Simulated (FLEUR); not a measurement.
Computed results, one entry a study.

### CeAs: which magnetic order is lowest

It takes space group Fm-3m (No. 225, cubic). Conventional cell: a = 6.060 Å, b = 6.060 Å, c = 6.060 Å, α = 90.00°, β = 90.00°, γ = 90.00°. Nearest to Ce lie 6 As at 3.03 Å. As has 6 Ce at 3.03 Å nearest. Farther neighbours are not listed.

```
Ce As
1.0
     0.00000    3.03000    3.03000
     6.06000    0.00000    6.06000
     6.06000    3.03000    3.03000
Ce As
2 2
Direct
  0.00000 0.00000 0.00000
  0.00000 0.50000 0.00000
  0.50000 0.00000 0.50000
  0.50000 0.50000 0.50000
```

```yaml
method: PBE with U = 6.7 eV, J = 0.7 eV on Ce f; all-electron FLAPW, Dirac cores, scalar-relativistic bands (and 1 further level or step)
program: FLEUR MaX-R8.1
settings_of_one_run: kmax 3.6 1/bohr, gmax 10.8 1/bohr, muffin tin radii Ce: 2.79, As: 2.79 bohr, lmax Ce: [10, 8], As: [10, 8], hist occupations, smearing width 0.05 eV, mixer Anderson, mixing 0.05, max iterations 130, stop 0.0001 me/bohr³, collinear spin, 6×3×6 k-mesh, double counting FLL, mesh matched on, seeded occupations whole cubic f orbitals, Hund's first rule, starting moments 1 -1 0 0 μB
cost: 5 runs, 13 min in all on 4 MPI ranks of Arm Neoverse V1, shared host (the runs of this entry)
notes: Known weakness: open f shell state may not be lowest. The f shell was seeded by Hund’s rules, so the run need not end in the lowest state; crystal-field states that mix several m can carry less. Only 3 starts were tried; other patterns of signs, canted and longer-period orders were not.
lowest_state_found: antiferromagnetic (initial antiferro q=(0,1/2,1/2) +-)
largest_site_spin_moment: 1.01 μB
next_finished_state: antiferromagnetic, 0.105 meV a seeded atom higher
orbital_moment_on_the_atom_of_largest_spin_along_its_spin_spin_orbit_run: -2.89 μB
spin_plus_orbital_moment: Ce 1.90 μB
```

The lowest state found is antiferromagnetic, reached from the start antiferro q=(0,1/2,1/2) +-, with moments up to 1.01 μB. The two lowest states lie so close that the mesh, the functional or spin–orbit coupling could swap them.

[Logs and program files are shortened in this print: banners, set-up blocks, solver, clock and traceback lines can be left out without a mark of their own.]

[Logs are printed without paths, hosts, clocks, repeated set-up lines and the standing remarks that a program may print on its own settings, such as how far it seeks lower states.]

[Hosts, paths, dates, database ids (printed as entryN), source tags and the programs' standing remarks are cut or masked in the printed files.]

[Where a cell is said to come from a database of computed structures, the database is the Materials Project.]
